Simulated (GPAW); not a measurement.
Planning a run of GPAW 26.7.0 on ZrSe2 (P-3m1). The input:

```python
import json
import numpy as np
from gpaw.mpi import world
from gpaw import GPAW

calc = GPAW('gs.gpw').fixed_density(kpts={'size': (6, 6, 4), 'gamma': True},
    parallel={'domain': 1, 'band': 1},
    txt='nscf.txt')
calc.diagonalize_full_hamiltonian(nbands=185)
calc.write('full.gpw', mode='all')
res = {}
kpts = calc.get_ibz_k_points()
res['kpts'] = kpts
res['eigenvalues'] = [calc.get_eigenvalues(kpt=k) for k in range(len(kpts))]
res['n_electrons'] = calc.get_number_of_electrons()

if world.rank == 0:
    with open('result.json', 'w') as f:
        json.dump(res, f, default=lambda x: x.tolist())
```

The database entry behind the starting cell differs from later determinations by our own check (c about 0.8 % long), so it need not match the best structure at ambient conditions.

```sh
mpirun -n 4 gpaw python run.py
```

The stored states that it reads are on a 6×6×4 mesh. Symmetry: P-3m1, No. 164, trigonal system. The conventional cell has a = 3.798 Å, b = 3.798 Å, c = 6.192 Å, α = 90.00°, β = 90.00°, γ = 120.00°. Zr has 6 Se at 2.68 Å nearest. Nearest to Se lie 3 Zr at 2.68 Å. Farther neighbours and most contacts between anions are not listed.

Q: How long will it take on 4 MPI ranks of Arm Neoverse V1, shared host, and how much memory?

It took 33 s; on shared hardware allow 16 s to 66 s. Peak host memory was 1.6 GiB.

[Paths, hosts, dates, memory and timing lines, banners, echoed tables and standing remarks are left out of the program output.]

[Logs are printed without paths, hosts, clocks, repeated set-up lines and the standing remarks that a program may print on its own settings, such as how far it seeks lower states.]

[Runs of the session that timed out or met a known fault of the program may be left out.]

[Hosts, paths, dates, database ids (printed as entryN), source tags and the programs' standing remarks are cut or masked in the printed files.]
